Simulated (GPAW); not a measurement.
## Dielectric function and optical constants of Be2C

Wanted: where Be2C starts to absorb, how strongly, and its refractive index. The cell comes from an older database entry, whose edges can differ from later determinations, mostly by under a per cent.

Calculated with GPAW 26.7.0; DFT, PBE, plane-wave PAW (GPAW data sets), scalar-relativistic, RPA, optical limit.

The database entry behind the starting cell differs from later determinations by our own check (0.1 to 0.3 % short, probably kX units), so it need not match the best structure at ambient conditions.

**1. Set-up**

It takes space group Fm-3m (No. 225, cubic). Conventional cell: a = 4.330 Å, b = 4.330 Å, c = 4.330 Å, α = 90.00°, β = 90.00°, γ = 90.00°. C has 8 Be at 1.87 Å nearest. Nearest to Be lie 4 C at 1.87 Å. Farther neighbours are not listed.

As a file:

```xyz
3
Lattice="0.0000 2.1650 2.1650 2.1650 0.0000 2.1650 2.1650 2.1650 0.0000" Properties=species:S:1:pos:R:3 pbc="T T T"
C     0.0000    0.0000    0.0000
Be    3.2475    3.2475    3.2475
Be    1.0825    1.0825    1.0825
```

**2. Bands for the response**

The response needs many more empty bands than the density does.

This step: DFT, PBE, plane-wave PAW (GPAW data sets), scalar-relativistic, bands at fixed density (GPAW 26.7.0).

nscf.py

```python
from ase.dft.bandgap import bandgap
from gpaw import GPAW, FermiDirac

calc = GPAW('gs.gpw').fixed_density(kpts={'size': (17, 17, 17), 'gamma': True}, nbands=23, convergence={'bands': 17},
                                    occupations=FermiDirac(0.001), txt='nscf.txt')
print('gap (eV)', bandgap(calc, output=None)[0])
print('direct gap (eV)', bandgap(calc, direct=True, output=None)[0])
print('top band over the Fermi level (eV)', min(calc.get_eigenvalues(kpt=k)[16] for k in range(len(calc.get_ibz_k_points()))) - calc.get_fermi_level())
calc.write('full.gpw', mode='all')
```

The run is started by

```bash
OMP_NUM_THREADS=1 python nscf.py
```

Numbers of over 12 decimals in the logs are rounded to 6 here.

Output:

```text
Diagonalizing LCAO Hamiltonian
Converting LCAO to pw mode
convergence criteria:
- Maximum integral of absolute [eigenst]ate change: 4e-08 eV^2 / valence electron
maximum number of iterations: 150

SCF iterations
|iter     |      energy | eigst |  dens |
|iter:   1||             | +2.59 |       |
|iter:   2||             | +0.97 |       |
|iter:   3||             | -1.09 |       |
|iter:   4||             | -2.51 |       |
|iter:   5||             | -4.33 |       |
|iter:   6||             | -5.77 |       |
|iter:   7||             | -7.35 |       |
|iter:   8||             | -8.19c|       |
SCF steps: 8
  __  _  _
 | _ |_)|_||  |
 |__||  | ||/\| - 26.7.0

Versions:
  Python: 3.12.14
  ASE:    3.29.0
  Numpy:  2.5.5
  Scipy:  1.18.1
  Libxc:  7.0.0

Input parameters:
  mode=PW(ecut=500.0),
  convergence={'bands': 17},
  gpts=array([16, 16, 16]),
  kpts=MonkhorstPack(size=(17, 17, 17), gamma=True),
  maxiter=150,
  nbands=23,
  occupations=Occupations(name='fermi-dirac', width=0.001, fixmagmom=False),
  parallel={},
  xc=XC(name='PBE')

--- standard output ---
gap (eV) 1.201556
direct gap (eV) 4.109404
top band over the Fermi level (eV) 25.620705
```

It took 21 s on 1 thread of Arm Neoverse V2, shared host; peak memory 0.18 GiB.

This step gave:

```
gap on the k-mesh      : 1.202 eV
direct gap on the mesh : 4.109 eV
```

**3. Dielectric function, RPA**

Transitions between filled and empty bands, summed over the zone, give the optical response, so mesh, band count and broadening shape it.

The induced potential is part of this response.

This step: DFT, PBE, plane-wave PAW (GPAW data sets), scalar-relativistic, RPA, optical limit (GPAW 26.7.0).

df.py

```python
from gpaw.response.df import DielectricFunction

df = DielectricFunction('full.gpw', frequencies={'type': 'nonlinear', 'domega0': 0.03, 'omega2': 8},
                        ecut=50,
                        eta=0.15,
                        nbands=17,
                        txt='df.txt')
for direction in ['x']:
    df.get_dielectric_function(xc='RPA', direction=direction, filename=f'df_{direction}.csv')
```

The run is started by

```bash
OMP_NUM_THREADS=1 python df.py
```

Output:

```text
Using integrator: PointIntegrator
NonLinearFrequencyDescriptor(from 0.000 to 50.231 eV, 466 points)
Nonperiodic BCs:  [False False False]
Using integrator: PointIntegrator
NonLinearFrequencyDescriptor(from 0.000 to 50.231 eV, 466 points)
Nonperiodic BCs:  [False False False]

Calculating chi0 body with:
    Ground state adapter containing:
    Number of spins: 1
    Number of kpoints: 4913
    Number of irreducible kpoints: 165
    Number of completely occupied states: 4
    Number of partially occupied states: 4

    Linear response parametrization:
    q_c: [0.0, 0.0, 0.0]
    Number of frequency points: 466
    Planewave cutoff: 50.0
    Number of bands: 17
    Number of planewaves: 15
    Broadening (eta): 0.15

Integrating chi0 body.

Symmetries of q_c:
    Direct symmetries (Uq -> q): 48
    Indirect symmetries (TUq -> q): 0
In total 48 allowed symmetries.

165 groups of equivalent kpoints. 96.641563% reduction.

Integral kind: spectral function

Calculating chi0 optical extensions with:
    Ground state adapter containing:
    Number of spins: 1
    Number of kpoints: 4913
    Number of irreducible kpoints: 165
    Number of completely occupied states: 4
    Number of partially occupied states: 4

    Linear response parametrization:
    Number of frequency points: 466
    Planewave cutoff: 50.0
    Number of bands: 17
    Number of planewaves: 15
    Broadening (eta): 0.15
Integrating chi0 head and wings.

Symmetries of q_c:
    Direct symmetries (Uq -> q): 48
    Indirect symmetries (TUq -> q): 0
In total 48 allowed symmetries.

165 groups of equivalent kpoints. 96.641563% reduction.

Integral kind: spectral function wings
```

The job ended after 3.8 s (1 thread; peak memory 0.18 GiB).

Numbers from this step:

- electronic dielectric constant ε∞, mean over x, y and z (by symmetry where fewer were run): 6.637
- main peak of Im epsilon, first axis: 7.414 eV

Some rows of df_x.csv (energy; Re and Im without local fields; Re and Im with them):

```text
0.000000, 7.081615, 0.000000, 6.637146, 0.000000
0.429336, 7.102184, 0.014463, 6.655378, 0.012818
0.878195, 7.168849, 0.030404, 6.714441, 0.026925
1.347938, 7.292306, 0.049078, 6.823701, 0.043400
1.840057, 7.489913, 0.072581, 6.998264, 0.064039
2.356191, 7.791318, 0.104948, 7.263777, 0.092285
2.898142, 8.252518, 0.155696, 7.668362, 0.136220
3.467895, 9.003116, 0.258003, 8.322654, 0.223970
4.067647, 10.428151, 0.801703, 9.552233, 0.687513
4.699832, 11.294082, 2.291293, 10.293928, 1.942442
5.367152, 12.482572, 3.357913, 11.379267, 2.828973
6.072622, 14.414087, 6.733348, 13.023682, 5.654410
6.819608, 16.653474, 16.311748, 15.516800, 12.401760
7.611886, -0.776486, 21.634339, 2.213918, 20.145206
8.453705, -4.309878, 9.100215, -3.293284, 9.156220
9.349861, -5.794044, 7.183026, -5.131153, 7.600235
10.305790, -3.522773, 5.004632, -3.119526, 5.199471
11.327680, -3.394300, 3.851502, -3.059218, 4.155680
12.422601, -2.953739, 2.183879, -2.784581, 2.377420
13.598673, -2.371251, 1.938415, -2.242069, 2.107475
```

Values under the direct gap are tails of Lorentzian lines. Table of Im ε, E ∥ x by photon energy; read off at these points:

photon energy (eV), Im ε, E ∥ x and a bar:
```
     0.00        0.0 
     0.50        0.0 
     1.00        0.0 
     1.50        0.0 
     2.00        0.1 
     2.50        0.1 
     3.00        0.1 
     3.50        0.2 
     4.00        0.6 #
     4.50        1.8 ##
     5.00        2.8 ####
     5.50        3.6 #####
     6.00        5.4 #######
     6.50        8.6 ############
     7.00       16.2 ######################
     7.44       22.1 ##############################
     7.50       21.4 #############################
     8.00       15.9 ######################
     8.50        9.0 ############
     9.00       10.5 ##############
     9.50        6.6 #########
    10.00        5.9 ########
    10.50        5.3 #######
    11.00        4.5 ######
    11.50        4.1 ######
    12.00        2.9 ####
    12.50        2.3 ###
    13.00        2.4 ###
    13.50        2.2 ###
```

Table of Re ε, E ∥ x by photon energy:

| photon energy (eV) | Re ε, E ∥ x |
| --- | --- |
| 0.0 | 6.64 |
| 0.5 | 6.66 |
| 1.0 | 6.74 |
| 1.5 | 6.87 |
| 2.0 | 7.07 |
| 2.5 | 7.36 |
| 3.0 | 7.76 |
| 3.5 | 8.37 |
| 4.0 | 9.40 |
| 4.5 | 9.98 |
| 5.0 | 10.3 |
| 5.5 | 11.6 |
| 6.0 | 13.0 |
| 6.5 | 15.2 |
| 7.0 | 14.0 |
| 7.5 | 3.74 |
| 8.0 | -6.04 |
| 8.5 | -2.84 |
| 9.0 | -2.91 |
| 9.5 | -4.39 |
| 10.0 | -3.07 |
| 10.5 | -2.97 |
| 11.0 | -3.11 |
| 11.5 | -3.07 |
| 12.0 | -3.08 |
| 12.5 | -2.65 |
| 13.0 | -2.13 |
| 13.5 | -2.14 |

Values under the direct gap are tails of Lorentzian lines. The loss function −Im 1/ε at q → 0, E ∥ x by energy loss; read off at these points:

| energy loss (eV) | loss function −Im 1/ε at q → 0, E ∥ x |
| --- | --- |
| 0.00 | 0 |
| 0.50 | 3.4e-4 |
| 1.00 | 6.8e-4 |
| 1.50 | 0.00104 |
| 2.00 | 0.00144 |
| 2.50 | 0.00189 |
| 3.00 | 0.00244 |
| 3.50 | 0.00331 |
| 4.00 | 0.00637 |
| 4.50 | 0.0173 |
| 5.00 | 0.0245 |
| 5.50 | 0.0244 |
| 6.00 | 0.0272 |
| 6.50 | 0.0282 |
| 7.00 | 0.0354 |
| 7.50 | 0.0453 |
| 8.00 | 0.0549 |
| 8.50 | 0.101 |
| 8.64 | 0.104 |
| 9.00 | 0.0881 |
| 9.50 | 0.105 |
| 10.00 | 0.134 |
| 10.50 | 0.144 |
| 11.00 | 0.150 |
| 11.50 | 0.156 |
| 12.00 | 0.163 |
| 12.50 | 0.187 |
| 12.83 | 0.245 |
| 13.00 | 0.232 |
| 13.50 | 0.234 |

Values under the direct gap are tails of Lorentzian lines. Im ε, E ∥ x against photon energy; read off at these points:

| photon energy (eV) | without local fields | with local fields |
| --- | --- | --- |
| 0.00 | 0 | 0 |
| 0.50 | 0.0169 | 0.0150 |
| 1.00 | 0.0350 | 0.0310 |
| 1.50 | 0.0558 | 0.0493 |
| 2.00 | 0.0815 | 0.0719 |
| 2.50 | 0.116 | 0.102 |
| 3.00 | 0.169 | 0.147 |
| 3.50 | 0.267 | 0.232 |
| 4.00 | 0.658 | 0.565 |
| 4.50 | 2.08 | 1.77 |
| 5.00 | 3.33 | 2.79 |
| 5.50 | 4.25 | 3.59 |
| 6.00 | 6.43 | 5.40 |
| 6.50 | 10.7 | 8.59 |
| 7.00 | 20.3 | 16.2 |
| 7.38 | 25.2 | 22.0 |
| 7.44 | 24.7 | 22.1 |
| 7.50 | 23.5 | 21.4 |
| 8.00 | 15.2 | 15.9 |
| 8.50 | 9.04 | 9.04 |
| 9.00 | 10.3 | 10.5 |
| 9.50 | 6.30 | 6.62 |
| 10.00 | 5.74 | 5.89 |
| 10.50 | 5.19 | 5.29 |
| 11.00 | 4.25 | 4.52 |
| 11.50 | 3.81 | 4.09 |
| 12.00 | 2.78 | 2.94 |
| 12.50 | 2.11 | 2.29 |
| 13.00 | 2.24 | 2.41 |
| 13.50 | 2.00 | 2.17 |

Reflectivity at normal incidence, E ∥ x against photon energy; read off at these points:

photon energy (eV), reflectivity at normal incidence, E ∥ x (%) and a bar from the least value:
```
    0.000       19.4 
    0.250       19.4 
    0.500       19.5 
    0.750       19.6 
    1.000       19.7 
    1.250       19.8 
    1.500       20.0 
    1.750       20.3 #
    2.000       20.6 #
    2.250       20.9 #
    2.500       21.3 #
    2.750       21.7 ##
    3.000       22.3 ##
    3.250       22.9 ###
    3.500       23.7 ###
    3.750       24.6 ####
    4.000       25.9 #####
    4.250       27.2 ######
    4.500       27.4 ######
    4.750       28.4 #######
    5.000       28.7 #######
    5.250       29.2 #######
    5.500       31.2 #########
    5.750       32.2 ##########
    6.000       34.4 ###########
    6.250       35.6 ############
    6.500       39.1 ###############
    6.750       41.3 #################
    7.000       45.4 ####################
    7.250       48.6 ######################
    7.500       52.2 #########################
    7.750       54.0 ##########################
    8.000       58.8 ##############################
    8.250       54.4 ###########################
    8.500       48.4 ######################
    8.750       45.7 ####################
    9.000       49.7 #######################
    9.250       55.7 ############################
    9.350       56.3 ############################
    9.500       54.1 ##########################
    9.750       51.2 ########################
   10.000       48.2 ######################
   10.250       49.5 #######################
   10.500       47.9 ######################
   10.750       48.9 ######################
   11.000       49.7 #######################
   11.250       49.8 #######################
   11.500       50.3 ########################
   11.750       54.1 ##########################
   12.000       54.8 ###########################
   12.250       54.5 ###########################
   12.423       55.7 ############################
   12.500       55.0 ###########################
   12.750       50.7 ########################
   13.000       48.2 ######################
   13.250       50.7 ########################
   13.500       50.0 #######################
   13.750       54.8 ###########################
```

From ε follow the optical constants at some laser and lamp lines:

| wavelength (nm) | n | k | R (%) | 1/α |
| --- | --- | --- | --- | --- |
| 1064 | 2.60 | 0.007 | 19.8 | 12 µm |
| 800 | 2.62 | 0.010 | 20.1 | 6.5 µm |
| 532 | 2.69 | 0.017 | 21.0 | 2.5 µm |
| 450 | 2.75 | 0.022 | 21.7 | 1.6 µm |
| 308 | 3.08 | 0.099 | 26.0 | 248 nm |
| 248 | 3.24 | 0.431 | 28.7 | 46 nm |
| 193 | 3.96 | 0.941 | 37.9 | 16 nm |

Below the direct gap, k and the depth come from the tails of the Lorentzian lines, not from transitions.

Rows near the edge hang on the gap, which this functional as a rule makes too small, and phonon-assisted absorption is left out.

**4. Summary of results**

* electronic dielectric constant ε∞, mean over x, y and z (by symmetry where fewer were run) (RPA): 6.64
* main peak of Im epsilon, first axis: 7.41 eV

**Reading.** At this level (PBE, RPA) Be2C has ε∞ = 6.64 and n = 2.59 at 1550 nm, and Im ε peaks at 7.4 eV. On the mesh the gap is 1.20 eV and the least direct gap 4.11 eV, so on this mesh the band edges lie at different points. Local fields change the static value along x from 7.08 to 6.64 (-6 %). Distinct maxima of Im ε, read by a parabola through the highest points, lie at 7.41 eV (22) and 9.01 eV (11). Excitons and phonon-assisted transitions are missing; PBE gaps are as a rule too small, which pulls the onset down and ε∞ up. The sum runs over mesh points, so small or evenly spaced maxima can still be ripples of the mesh.

[Machine, clock and banner lines and Python warnings are left out of the logs.]

[Logs are printed without paths, hosts, clocks, repeated set-up lines and the standing remarks that a program may print on its own settings, such as how far it seeks lower states.]

[Hosts, paths, dates, database ids (printed as entryN), source tags and the programs' standing remarks are cut or masked in the printed files.]
